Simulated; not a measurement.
Rows from a G0W0 calculation on GaSe (layers cut from the bulk crystal) (G0W0 on PBEsol, plane waves, PAW; PAW set soft_1; 6×6×1 mesh, 520 empty bands, screening to 70 eV, PAW set soft_1 files), in eV. Spin-orbit coupling is left out.

```csv
row,k,band,start,Σx,Σc at the solution,Vxc
A,"(0.000, -0.500, 0.000)",c1,-3.485,-8.338,-3.232,-12.118
B,"(0.000, 0.167, 0.000)",c1,-2.496,-10.479,-3.501,-14.877
C,"(0.000, 0.167, 0.000)",c2,-2.398,-7.748,-3.681,-12.131
D,"(0.000, 0.167, 0.000)",v1,-5.880,-16.052,1.368,-14.025
E,"(0.000, -0.500, 0.000)",c2,-3.470,-9.663,-3.304,-13.766
F,"(0.000, -0.500, 0.000)",v1,-7.206,-15.552,1.619,-13.247
```

Question: Give the quasiparticle energies and the shift of each level.

The quasiparticle equation reads E = start + Σx + Σc(E) − Vxc.

```csv
row,E (eV),shift (eV)
A,-2.937,+0.548
B,-1.599,+0.897
C,-1.696,+0.702
D,-6.538,−0.659
E,-2.670,+0.799
F,-7.892,−0.686
```

The gap over the computed points goes from 2.30 eV to 3.60 eV.

Limits: not at the basis limit; coarse mesh for a sheet; no spin-orbit coupling.

Wall times in the study that this comes from, which may hold more runs than are used here (GaSe, 4 to 12 atoms, cutoff 420 eV), all on 1 × NVIDIA H100 80GB HBM3 (shared by up to 6 runs) with 3 threads of AMD EPYC 7R13 (Zen 3), shared host:

| run | level | k-mesh | empty bands | screening cutoff | frequencies | runs | wall time |
| --- | --- | --- | --- | --- | --- | --- | --- |
| SCF and bands | PBEsol | 6×6×1 | – | – | – | 3 | 10 to 15 s each |
| SCF | PBEsol | 9×9×1 | – | – | – | 3 | 8.3 to 17 s each |
| G0W0 | PBEsol | 6×6×1 | 207 to 1008 | 38 eV to 70 eV | contour deformation | 6 | 19 s to 2.2 min each |
| SCF and bands | HSE06 | 6×6×1 | – | – | – | 3 | 32 s to 2.8 min each |
| SCF and bands | PBEsol, spin-orbit | 6×6×1 | – | – | – | 3 | 5.9 to 18 s each |

[Paths, hosts, dates, memory and timing lines, banners, echoed tables and standing remarks are left out of the program output.]

[Logs are printed without paths, hosts, clocks, repeated set-up lines and the standing remarks that a program may print on its own settings, such as how far it seeks lower states.]

[Runs of the session that timed out or met a known fault of the program may be left out.]

[Cells called generated may have been cut or substituted from an entry of the Crystallography Open Database or the Materials Project.]

[Hosts, paths, dates, database ids (printed as entryN), source tags and the programs' standing remarks are cut or masked in the printed files.]
